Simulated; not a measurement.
# How well the gap of MgO (Fm-3m) can be computed, part 3 of 3

The study climbs from cheap functionals to G0W0 on MgO (Fm-3m) and then asks what each convergence step is worth.

Density functionals, hybrids, G0W0, plane waves, PAW. Known limits of the many-body steps: not at the basis limit.

So far. Step 12 (G0W0, 8×8×8 mesh, 146 empty bands, screening to 230 eV …): Against the run with 8×8×8 mesh, 67 empty bands, screening to 138 eV, PAW set soft_1 files, the gap moves by +0.15 eV.

In doubt: masses and optical values from hybrid runs of this build are listed as unsure (steps 14, 17), which bears on the screening that GW takes from such a start.

## Step 13: G0W0@PBE, 6×6×6 mesh, 67 empty bands, screening to 138 eV, PAW set soft_1 files

Level of this step: G0W0 on PBE, plane waves, PAW; PAW set soft_1.

Only the mesh changes. It samples the long-range screening, which converges on its own terms. Bands and cutoff differ from the step before, so it is read against an earlier run that matches them.

Contents of input.yaml:

```yaml
crystal:
  lattice:
    - [0.0, 2.0970013927, 2.0970013927]
    - [2.0970013927, 0.0, 2.0970013927]
    - [2.0970013927, 2.0970013927, 0.0]
  atoms:
    - { symbol: Mg, position: [0.0, 0.0, 0.0] }
    - { symbol: O, position: [0.5, 0.5, 0.5] }
kpoints:
  mp_grid: { grid: [6, 6, 6] }
hamiltonian:
  xc: pbe
  pseudopotentials: { kind: paw, paw: { folder: soft_1 } }
scf:
  occupations: { method: fixed }
gw:
  n_empty_bands: 67
  ecut_chi: 138
  qp_bands: [v2, c2]
  qp_kpoints: band_edges
  screening: { model: contour_deformation }
```

The run is started by

```console
$ dft run input.yaml --threads 4 --pin off --max-ram 138240MiB --backend cuda --events-out ev --progress --plain --runs-dir out --devices 1 --max-vram 26GiB
```

Numbers of over 12 decimals in the logs are rounded to 6 here.

The program printed:

```text
GPUs: using 1 of 1 available (devices: 1).
[...]
GPU FFT provider: cuFFT
GPU libraries: cuBLAS 13.8.2, cuFFT 12.4.0, cuSOLVER 12.3.4
Crystal: 2 atoms, lattice volume = 18.443 Å³
Basis set: ecut = 420 eV, 339 PW (Γ)
Bands: 12, of which v1, the nominal top of the filled ones, is band 8 counted from 1 (7 counted from 0)
Symmetry: 48 space group operations
[...]
k-points: 16 of 216
[...]
1    10     21.7676    -4.5727    -4.7920   -10.4363  0.8332    22.8511    22.8392  root
[...]
12     7      6.8616   -25.5506     4.4690   -19.5387  0.7876     5.2936     5.3187  root
    12     8      6.8616   -25.5506     4.4690   -19.5387  0.7876     5.2936     5.3187  root
    12     9     17.3852    -3.9266    -4.1976    -8.9522  0.8582    18.2178    18.2133  root
    12    10     18.3499    -7.3235    -4.4615   -13.0630  0.8541    19.6392    19.6278  root
[key lines of the parts left out:]
SCF converged after 6 iterations
Free energy (F): -2494.122374 eV
Fermi energy:    8.216850 eV
```

The job ended after 6.2 s (1 × NVIDIA H100 80GB HBM3 (shared by 3 runs) with 4 threads of AMD EPYC 7R13 (Zen 3), shared host; peak memory 0.95 GiB).

Numbers from this step:

| Property | Result |
| --- | --- |
| bands summed | 75 |
| RPA ε∞ on this mesh (eigenvalues) | 3.048, 3.048, 3.048 |
| plane waves in the screening matrix | 65 |
| G0W0 gap on the mesh | 7.273 eV |
| k of the valence top | 0, 0, 0 |
| k of the conduction bottom | 0, 0, 0 |
| starting gap on the mesh | 4.872 eV |
| least direct G0W0 gap on the computed points | 7.273 eV |

Against the run with 8×8×8 mesh, 67 empty bands, screening to 138 eV, PAW set soft_1 files, the gap moves by +0.010 eV.

## Step 14: G0W0@HSE06, 8×8×8 mesh, 146 empty bands, screening to 230 eV, PAW set soft_1 files

The same correction from a different start measures what one shot leaves open. Bands and cutoff differ from the step before, so it is read against an earlier run that matches them.

This step: G0W0 on HSE06, plane waves, PAW; PAW set soft_1.

input.yaml, the sections that differ from step 13:

```yaml
kpoints:
  mp_grid: { grid: [8, 8, 8] }
hamiltonian:
  xc: hse06
  pseudopotentials: { kind: paw, paw: { folder: soft_1 } }
gw:
  n_empty_bands: 146
  ecut_chi: 230.0
  qp_bands: [v2, c2]
  qp_kpoints: band_edges
  screening: { model: contour_deformation }
# crystal, scf: as in step 13
```

The program printed:

```text
GPUs: using 1 of 1 available (devices: 1).
[...]
GPU FFT provider: cuFFT
GPU libraries: cuBLAS 13.8.2, cuFFT 12.4.0, cuSOLVER 12.3.4
Crystal: 2 atoms, lattice volume = 18.443 Å³
Basis set: ecut = 420 eV, 339 PW (Γ)
Bands: 12, of which v1, the nominal top of the filled ones, is band 8 counted from 1 (7 counted from 0)
Symmetry: 48 space group operations
[...]
k-points: 29 of 512
[...]
1     9     14.5074   -10.3196    -3.6086   -14.8371  0.8634    15.4197    15.4164  root
     1    10     23.0917    -3.9899    -4.4927    -9.1852  0.8611    23.7976    23.7942  root
[...]
28     7      3.7742   -24.0428     3.8276   -19.1745  0.8109     2.7245     2.7335  root
    28     8      5.0463   -24.8483     3.6848   -20.1987  0.8146     4.0747     4.0816  root
    28     9     20.7229    -7.4939    -4.4042   -12.8415  0.8480    21.6720    21.6664  root
    28    10     20.7229    -7.4939    -4.4042   -12.8415  0.8480    21.6720    21.6664  root
[key lines of the parts left out:]
Free energy (F): -2494.347510 eV
Fermi energy:    6.956878 eV
```

It took 27 s on 1 × NVIDIA H100 80GB HBM3 (shared by 3 runs) with 4 threads; peak memory 1.3 GiB; 41 s of CPU time.

This step gave:

```yaml
bands_summed: 154
rpa_eps_infinity_on_this_mesh_eigenvalues: 2.622, 2.622, 2.622
plane_waves_in_the_screening_matrix: 137
g0w0_gap_on_the_mesh: 8.272 eV
k_of_the_valence_top: 0, 0, 0
k_of_the_conduction_bottom: 0, 0, 0
starting_gap_on_the_mesh: 6.624 eV
least_direct_g0w0_gap_on_the_computed_points: 8.272 eV
```

Against the run with 8×8×8 mesh, 146 empty bands, screening to 230 eV, PAW set soft_1 files on PBE, the gap moves by +0.86 eV, while the start moved by +1.75 eV.

## Step 15: G0W0@PBE, 8×8×8 mesh, 146 empty bands, screening to 230 eV, plasmon pole, PAW set soft_1 files

A plasmon pole stands in for the full frequency dependence of the screening; this run shows what that costs in accuracy.

This step: G0W0 on PBE, plane waves, PAW; PAW set soft_1.

input.yaml, as its differences from that of step 14:

```diff
@@ -11,3 +11,3 @@
 hamiltonian:
-  xc: hse06
+  xc: pbe
   pseudopotentials: { kind: paw, paw: { folder: soft_1 } }
@@ -20,2 +20,2 @@
   qp_kpoints: band_edges
-  screening: { model: contour_deformation }
+  screening: { model: godby_needs }
```

The program printed:

```text
GPUs: using 1 of 1 available (devices: 1).
[...]
GPU FFT provider: cuFFT
GPU libraries: cuBLAS 13.8.2, cuFFT 12.4.0, cuSOLVER 12.3.4
Crystal: 2 atoms, lattice volume = 18.443 Å³
Basis set: ecut = 420 eV, 339 PW (Γ)
Bands: 12, of which v1, the nominal top of the filled ones, is band 8 counted from 1 (7 counted from 0)
Symmetry: 48 space group operations
[...]
k-points: 29 of 512
[...]
1    10     22.4176    -4.1056    -4.8049    -9.9607  0.8605    23.4757    23.4677  root
[...]
28     7      5.2471   -23.9138     4.3865   -17.5720  0.8056     3.2675     3.2916  root
    28     8      6.4310   -24.7719     4.2341   -18.7527  0.8067     4.6301     4.6460  root
    28     9     19.9654    -7.8928    -4.7032   -13.9897  0.8409    21.3686    21.3591  root
    28    10     19.9654    -7.8928    -4.7032   -13.9897  0.8409    21.3686    21.3591  root
[key lines of the parts left out:]
SCF converged after 6 iterations
Free energy (F): -2494.122640 eV
Fermi energy:    8.216166 eV
```

Elapsed: 24 s, on 1 × NVIDIA H100 80GB HBM3 (shared by 3 runs) with 4 threads; peak memory 1.7 GiB; 43 s of CPU time.

Numbers from this step:

```yaml
bands_summed: 154
plasmon_pole_fit_frequency: 34.59 eV
rpa_eps_infinity_on_this_mesh_eigenvalues: 3.017, 3.017, 3.017
plane_waves_in_the_screening_matrix: 137
g0w0_gap_on_the_mesh: 7.385 eV
k_of_the_valence_top: 0, 0, 0
k_of_the_conduction_bottom: 0, 0, 0
starting_gap_on_the_mesh: 4.873 eV
least_direct_g0w0_gap_on_the_computed_points: 7.385 eV
```

Against the run with 8×8×8 mesh, 146 empty bands, screening to 230 eV, PAW set soft_1 files, the gap moves by −0.03 eV.

## Step 16: G0W0@PBE, 8×8×8 mesh, 216 empty bands, screening to 299 eV, hard PAW files

Other atomic data (hard PAW) test the pseudisation: the cutoff goes from 420 to 930 eV, with the same valence electrons. Bands and screening cutoff change too, so the step is no clean test of the files.

This step: G0W0 on PBE, plane waves, PAW.

input.yaml, the sections that differ from step 15:

```yaml
hamiltonian:
  xc: pbe
  pseudopotentials: { kind: paw, source: dft }
gw:
  n_empty_bands: 216
  ecut_chi: 299.0
  qp_bands: [v2, c2]
  qp_kpoints: band_edges
  screening: { model: contour_deformation }
# crystal, kpoints, scf: as in step 15
```

The program printed:

```text
GPUs: using 1 of 1 available (devices: 1).
[...]
GPU FFT provider: cuFFT
GPU libraries: cuBLAS 13.8.2, cuFFT 12.4.0, cuSOLVER 12.3.4
Crystal: 2 atoms, lattice volume = 18.443 Å³
Basis set: ecut = 930 eV, 1243 PW (Γ)
Bands: 12, of which v1, the nominal top of the filled ones, is band 8 counted from 1 (7 counted from 0)
Symmetry: 48 space group operations
[...]
k-points: 29 of 512
[...]
1    10     22.4354    -4.1056    -4.9362    -9.9748  0.8346    23.3777    23.3683  root
[...]
28     7      5.2582   -23.9091     4.3069   -17.5679  0.7784     3.1679     3.2239  root
    28     8      6.4430   -24.7778     4.0768   -18.7582  0.7832     4.4568     4.5002  root
    28     9     19.9760    -7.9078    -4.9278   -14.0262  0.8197    21.1800    21.1667  root
    28    10     19.9760    -7.9078    -4.9278   -14.0262  0.8197    21.1800    21.1667  root
[key lines of the parts left out:]
SCF converged after 6 iterations
Free energy (F): -2494.156661 eV
Fermi energy:    8.232356 eV
```

Run time: 30 s. Hardware: 1 × NVIDIA H100 80GB HBM3 (shared by 3 runs) with 4 threads; peak memory 1.5 GiB; 55 s of CPU time.

Numbers from this step:

| Property | Result |
| --- | --- |
| bands summed | 224 |
| RPA ε∞ on this mesh (eigenvalues) | 3.020, 3.020, 3.020 |
| plane waves in the screening matrix | 181 |
| G0W0 gap on the mesh | 7.548 eV |
| k of the valence top | 0, 0, 0 |
| k of the conduction bottom | 0, 0, 0 |
| starting gap on the mesh | 4.866 eV |
| least direct G0W0 gap on the computed points | 7.548 eV |

Against the run with 8×8×8 mesh, 146 empty bands, screening to 230 eV, PAW set soft_1 files, the gap moves by +0.13 eV.

## Step 17: G0W0@PBE0, 8×8×8 mesh, 146 empty bands, screening to 230 eV, PAW set soft_1 files

This step: G0W0 on PBE0, plane waves, PAW; PAW set soft_1.

input.yaml, the sections that differ from step 16:

```yaml
hamiltonian:
  xc: pbe0
  pseudopotentials: { kind: paw, paw: { folder: soft_1 } }
gw:
  n_empty_bands: 146
  ecut_chi: 230.0
  qp_bands: [v2, c2]
  qp_kpoints: band_edges
  screening: { model: contour_deformation }
# crystal, kpoints, scf: as in step 16
```

The program printed:

```text
GPUs: using 1 of 1 available (devices: 1).
[...]
GPU FFT provider: cuFFT
GPU libraries: cuBLAS 13.8.2, cuFFT 12.4.0, cuSOLVER 12.3.4
Crystal: 2 atoms, lattice volume = 18.443 Å³
Basis set: ecut = 420 eV, 339 PW (Γ)
Bands: 12, of which v1, the nominal top of the filled ones, is band 8 counted from 1 (7 counted from 0)
Symmetry: 48 space group operations
[...]
k-points: 29 of 512
[...]
1     9     14.8675   -10.3082    -3.5261   -14.4736  0.8696    15.5082    15.5067  root
     1    10     23.4716    -3.9844    -4.3707    -8.7991  0.8686    23.9167    23.9156  root
[...]
28     7      3.3567   -24.0453     3.6756   -19.5988  0.8203     2.5816     2.5859  root
    28     8      4.6382   -24.8559     3.5450   -20.6194  0.8232     3.9436     3.9467  root
    28     9     21.1030    -7.4921    -4.2835   -12.4602  0.8556    21.7901    21.7876  root
    28    10     21.1030    -7.4921    -4.2835   -12.4602  0.8556    21.7901    21.7876  root
[key lines of the parts left out:]
Free energy (F): -2494.600439 eV
Fermi energy:    6.565341 eV
```

It took 29 s on 1 × NVIDIA H100 80GB HBM3 (shared by 3 runs) with 4 threads; peak memory 1.3 GiB; 42 s of CPU time.

This step gave:

* bands summed: 154
* RPA ε∞ on this mesh (eigenvalues): 2.539, 2.539, 2.539
* plane waves in the screening matrix: 137
* G0W0 gap on the mesh: 8.478 eV
* k of the valence top: 0, 0, 0
* k of the conduction bottom: 0, 0, 0
* starting gap on the mesh: 7.365 eV
* least direct G0W0 gap on the computed points: 8.478 eV

Against the run with 8×8×8 mesh, 146 empty bands, screening to 230 eV, PAW set soft_1 files on HSE06, the gap moves by +0.21 eV, while the start moved by +0.74 eV.

## Step 18: The ladder

Times are wall times on 1 × NVIDIA H100 80GB HBM3 (shared by 3 runs) with 4 threads of AMD EPYC 7R13 (Zen 3), shared host, good to a factor of about two. G0W0 rows are gaps on the mesh, lowered by the amount that the mesh misses the start's edges, a rough step that assumes the same correction there.

```tsv
level	gap (eV)	least direct gap (eV)	time
PBE	4.87	4.87	3 s
LDA	4.79	4.79	7.8 s
PBEsol	4.77	4.77	5.1 s
r2SCAN	5.78	5.78	4.8 s
HSE06	6.63	6.63	8.2 s
PBE0	7.37	7.37	12 s
DDH-PBE0	8.02	8.02	14 s
G0W0@PBE (24 empty bands)	6.99	-	9.4 s
G0W0@PBE (67 empty bands)	7.26	-	11 s
G0W0@PBE (146 empty bands)	7.41	-	19 s
G0W0@PBE (67 empty bands, 6×6×6)	7.27	-	6.2 s
G0W0@HSE06 (146 empty bands)	8.27	-	27 s
G0W0@PBE (146 empty bands, plasmon pole)	7.39	-	24 s
G0W0@PBE (216 empty bands, hard PAW)	7.55	-	30 s
G0W0@PBE0 (146 empty bands)	8.48	-	29 s
```

## Step 19: Adding up the best estimate

```tsv
term	eV	running total (eV)
G0W0 on the mesh, top rung	7.414	7.414
to the limit, by a line in one over the bands through the two top rungs	+0.143	7.557
```

Changes that are not added in, each against a run with equal bands and cutoff:

```tsv
change	eV
the coarser 6×6×6 mesh (change of the correction alone)	+0.01
start HSE06	+0.86
plasmon pole in place of full frequency	−0.03
start PBE0	+1.06
```

## Step 20: What came out

* PBE gap: 4.87 eV, direct
* HSE06: 6.63 eV
* PBE0: 7.37 eV
* DDH-PBE0: 8.02 eV
* G0W0, top rung on the mesh: 7.41 eV
* best estimate, G0W0@PBE: 7.56 eV
* GW settings of the top rung: 8×8×8 mesh, 146 empty bands, screening to 230 eV, PAW set soft_1 files
* known limits: one-shot GW, static lattice

**Reading.** The best estimate for G0W0@PBE is 7.56 eV, direct on the mesh, against 4.87 eV at the start. The pair of rungs below gives a limit −0.09 eV away. On hard PAW files with 224 bands the gap on the mesh is 7.55 eV, against a limit of 7.56 eV on PAW set soft_1 files; that run is itself short of its own limit, so the pair doesn't isolate the files. Of the changes left open the largest, +1.06 eV, comes from starting at PBE0. Among the functionals PBE0 comes nearest: −0.19 eV from the estimate. That ranking leans on the start chosen for G0W0. The RPA ε∞ on the GW mesh averages 3.0 against 3.2 from perturbation theory, which takes a denser mesh of its own and holds the xc response as well. All runs took 3.6 min, 71 % of it in G0W0. Against experiment, by the best estimate: the direct gap of 7.56 eV lies −0.27 eV from the measured 7.83 eV (direct, quoted 2021). An exciton line or allowed optical edge lies below the quasiparticle gap by the binding energy; a forbidden edge can push the onset above it. The calculation has static nuclei and no excitons; a measured gap holds zero-point and thermal motion, which mostly lowers it. The computed ε∞ of 3.19 stands beside the measured 2.95 ± 0.1 (2007).

[Paths, hosts, dates, memory and timing lines, banners, echoed tables and standing remarks are left out of the program output.]

[Logs are printed without paths, hosts, clocks, repeated set-up lines and the standing remarks that a program may print on its own settings, such as how far it seeks lower states.]

[Runs of the session that timed out or met a known fault of the program may be left out.]

[Cells called generated may have been cut or substituted from an entry of the Crystallography Open Database or the Materials Project.]

[Hosts, paths, dates, database ids (printed as entryN), source tags and the programs' standing remarks are cut or masked in the printed files.]
